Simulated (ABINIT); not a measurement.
# CaF2 (Fluorite): G0W0 in ABINIT against the bands in the screening

How does the gap of CaF2 (Fluorite) converge in the bands in the screening?

Main program and level: ABINIT 10.8.3; LDA and many-body steps on it, plane waves.

Report form: the programs' logs are mostly left out.

## (1) The starting structure

The structure is cubic, space group Fm-3m (No. 225). The conventional cell has a = 5.462 Å, b = 5.462 Å, c = 5.462 Å, α = 90.00°, β = 90.00°, γ = 90.00°. Nearest to Ca lie 8 F at 2.37 Å. Nearest to F lie 4 Ca at 2.37 Å. Farther neighbours and most contacts between anions are not listed.

The cell and positions come from the Crystallography Open Database and are kept as given unless a step says otherwise.

## (2) Screening, 4×4×4 mesh, 20 bands, screening to 106.1 eV

This step: ABINIT 10.8.3; RPA screening on LDA, plane waves, norm-conserving pseudopotentials.

The RPA dielectric matrix is built and inverted for each q.

File run.abi:

```
acell 3*1.0 Angstrom
rprim 
  0.000000000000 2.731000000000 2.731000000000
  2.731000000000 0.000000000000 2.731000000000
  2.731000000000 2.731000000000 -0.000000000000
ntypat 2
znucl 20 9
natom 3
typat 1 2 2
xred 
  0.000000000000 0.000000000000 0.000000000000
  0.250000000000 0.250000000000 0.250000000000
  0.750000000000 0.750000000000 0.750000000000
pp_dirpath "pseudos"
pseudos "Ca.upf, F.upf"
ecut 36
ngkpt 4 4 4
nshiftk 1
shiftk 0 0 0
kptopt 1
chksymbreak 0
istwfk *1
occopt 1
irdwfk 1
optdriver 3
nband 20
ecuteps 3.9
inclvkb 2
awtr 1
symchi 1
indata_prefix "in"
outdata_prefix "out"
tmpdata_prefix "tmp"
```

On the command line:

```bash
> OMP_NUM_THREADS=1 mpirun -n 4 abinit run.abi > log
```

Run time: 3.4 s. Hardware: 4 MPI ranks of Arm Neoverse V1, shared host; peak memory 0.45 GiB.

Numbers from this step:

| Quantity | Value |
| --- | --- |
| ε∞ with local fields, on this mesh, along the program's q direction | 1.997 |
| the same without local fields | 2.116 |
| plasma frequency | 28.50 eV |
| plane waves in the screening matrix | 113 |

Local fields lower ε∞ by 6 %. On a Γ-centred mesh this coarse the value itself is usually too large, while a short band sum pulls it down.

## (3) 20 bands

The self-energy is evaluated for the states that the input lists, and the levels follow from it, in one-shot runs by the linearised quasiparticle equation.

This step: G0W0 on LDA, plane waves, norm-conserving pseudopotentials.

Changes to run.abi since step 2:

```diff
@@ -24,8 +24,17 @@
 irdwfk 1
-optdriver 3
-nband 20
+optdriver 4
+nband 28
+gwcalctyp 0
+ecutsigx 36
+symsigma 1
+nkptgw 2
+kptgw 
+  0.5000000000 0.5000000000 0.0000000000
+  0.0000000000 0.0000000000 0.0000000000
+bdgw 
+  10 14
+  10 15
 ecuteps 3.9
-inclvkb 2
-awtr 1
-symchi 1
+irdscr 1
+ppmodel 1
 indata_prefix "in"
```

Run time: 3.3 s. Hardware: 4 MPI ranks; peak memory 0.55 GiB.

Numbers from this step:

* G0W0 gap on the points computed: 11.70 eV
* starting gap on the mesh: 6.948 eV
* k of the valence top: 0.5, 0.5, 0
* k of the conduction bottom: 0, 0, 0
* Z at the valence top: 0.8
* Z at the conduction bottom: 0.895
* least direct G0W0 gap on the computed points: 11.99 eV

The gap on the mesh goes from 6.95 eV to 11.70 eV, a correction of +4.75 eV.

## (4) Screening, 4×4×4 mesh, 28 bands, screening to 106.1 eV

This step: RPA screening on LDA, plane waves, norm-conserving pseudopotentials.

Changes to run.abi since step 3:

```diff
@@ -24,17 +24,8 @@
 irdwfk 1
-optdriver 4
+optdriver 3
 nband 28
-gwcalctyp 0
-ecutsigx 36
-symsigma 1
-nkptgw 2
-kptgw 
-  0.5000000000 0.5000000000 0.0000000000
-  0.0000000000 0.0000000000 0.0000000000
-bdgw 
-  10 14
-  10 15
 ecuteps 3.9
-irdscr 1
-ppmodel 1
+inclvkb 2
+awtr 1
+symchi 1
 indata_prefix "in"
```

Run time: 4.6 s. Hardware: 4 MPI ranks; peak memory 0.46 GiB; 18 s of CPU time.

This step gave:

* ε∞ with local fields, on this mesh, along the program's q direction: 2.184
* the same without local fields: 2.334
* plasma frequency: 28.50 eV
* plane waves in the screening matrix: 113

## (5) 28 bands

This step: G0W0 on LDA, plane waves, norm-conserving pseudopotentials.

Changes to run.abi since step 4:

```diff
@@ -24,8 +24,17 @@
 irdwfk 1
-optdriver 3
+optdriver 4
 nband 28
+gwcalctyp 0
+ecutsigx 36
+symsigma 1
+nkptgw 2
+kptgw 
+  0.5000000000 0.5000000000 0.0000000000
+  0.0000000000 0.0000000000 0.0000000000
+bdgw 
+  10 14
+  10 15
 ecuteps 3.9
-inclvkb 2
-awtr 1
-symchi 1
+irdscr 1
+ppmodel 1
 indata_prefix "in"
```

The job ended after 3.3 s (4 MPI ranks; peak memory 0.55 GiB).

Numbers from this step:

```
G0W0 gap on the points computed              : 10.94 eV
starting gap on the mesh                     : 6.948 eV
k of the valence top                         : 0.5, 0.5, 0
k of the conduction bottom                   : 0, 0, 0
Z at the valence top                         : 0.803
Z at the conduction bottom                   : 0.892
least direct G0W0 gap on the computed points : 11.24 eV
```

Against the run before, the gap moves by −0.765 eV.

## (6) Screening, 4×4×4 mesh, 50 bands, screening to 106.1 eV

This step: RPA screening on LDA, plane waves, norm-conserving pseudopotentials.

Changes to run.abi since step 5:

```diff
@@ -24,17 +24,8 @@
 irdwfk 1
-optdriver 4
-nband 28
-gwcalctyp 0
-ecutsigx 36
-symsigma 1
-nkptgw 2
-kptgw 
-  0.5000000000 0.5000000000 0.0000000000
-  0.0000000000 0.0000000000 0.0000000000
-bdgw 
-  10 14
-  10 15
+optdriver 3
+nband 50
 ecuteps 3.9
-irdscr 1
-ppmodel 1
+inclvkb 2
+awtr 1
+symchi 1
 indata_prefix "in"
```

The job ended after 7.7 s (4 MPI ranks; peak memory 0.52 GiB; 31 s of CPU time).

This step gave:

| Quantity | Value |
| --- | --- |
| ε∞ with local fields, on this mesh, along the program's q direction | 2.236 |
| the same without local fields | 2.405 |
| plasma frequency | 28.50 eV |
| plane waves in the screening matrix | 113 |

## (7) 50 bands

This step: G0W0 on LDA, plane waves, norm-conserving pseudopotentials.

Changes to run.abi since step 6:

```diff
@@ -24,8 +24,17 @@
 irdwfk 1
-optdriver 3
-nband 50
+optdriver 4
+nband 28
+gwcalctyp 0
+ecutsigx 36
+symsigma 1
+nkptgw 2
+kptgw 
+  0.5000000000 0.5000000000 0.0000000000
+  0.0000000000 0.0000000000 0.0000000000
+bdgw 
+  10 14
+  10 15
 ecuteps 3.9
-inclvkb 2
-awtr 1
-symchi 1
+irdscr 1
+ppmodel 1
 indata_prefix "in"
```

Run time: 3.3 s. Hardware: 4 MPI ranks; peak memory 0.55 GiB.

Numbers from this step:

```yaml
g0w0_gap_on_the_points_computed: 10.60 eV
starting_gap_on_the_mesh: 6.948 eV
k_of_the_valence_top: 0.5, 0.5, 0
k_of_the_conduction_bottom: 0, 0, 0
least_direct_g0w0_gap_on_the_computed_points: 10.91 eV
```

Against the run before, the gap moves by −0.339 eV.

## (8) The runs together

Times are wall times on 4 MPI ranks of Arm Neoverse V1, shared host, good to a factor of about two. A run's time includes the screening step that it read.

```csv
run,mesh,bands,screening cutoff (eV),DFT gap (eV),gap on the mesh (eV),direct (eV),ε∞ used,time
20 bands,4×4×4,28,106.1,6.948,11.703,11.991,2.00,6.7 s
28 bands,4×4×4,28,106.1,6.948,10.938,11.238,2.18,7.9 s
50 bands,4×4×4,28,106.1,6.948,10.599,10.909,2.24,11 s
```

## (9) Results

```yaml
20_bands: 11.703 eV
28_bands: 10.938 eV
50_bands: 10.599 eV
known_limits: not at the basis limit; coarse k mesh
```

What this shows: The setting moved: bands in the screening. From 20 bands to 50 bands the gap moves by −1.10 eV. The last step still moves it by −0.339 eV. Bands and screening cutoff are coupled, so a series along one setting does not show full convergence. Bands and cutoff are finite, so the gap is not at the basis limit. The miss can reach some tenths of an eV and take either sign; the mesh is an error of its own. In the G0W0 runs levels were corrected at 2 k points alone, so a gap called «on the mesh» is the least over those, and an edge elsewhere would be missed. The 4×4×4 mesh is coarse for this cell, which bears on the long-range parts of exchange and screening.

[Paths, hosts, dates, memory and timing lines, banners, echoed tables and standing remarks are left out of the program output.]

[Logs are printed without paths, hosts, clocks, repeated set-up lines and the standing remarks that a program may print on its own settings, such as how far it seeks lower states.]

[Runs of the session that timed out or met a known fault of the program may be left out.]

[Hosts, paths, dates, database ids (printed as entryN), source tags and the programs' standing remarks are cut or masked in the printed files.]

[G0W0 gaps are taken among the corrected bands and points alone; a level outside them can change the order at an edge.]

[Where the unnamed code stands beside ABINIT at settings called matched, ABINIT's density can come from a denser mesh and the files from another edition; pairs whose starting gaps differed by over 0.03 eV were left out, so agreement reads better than it is.]
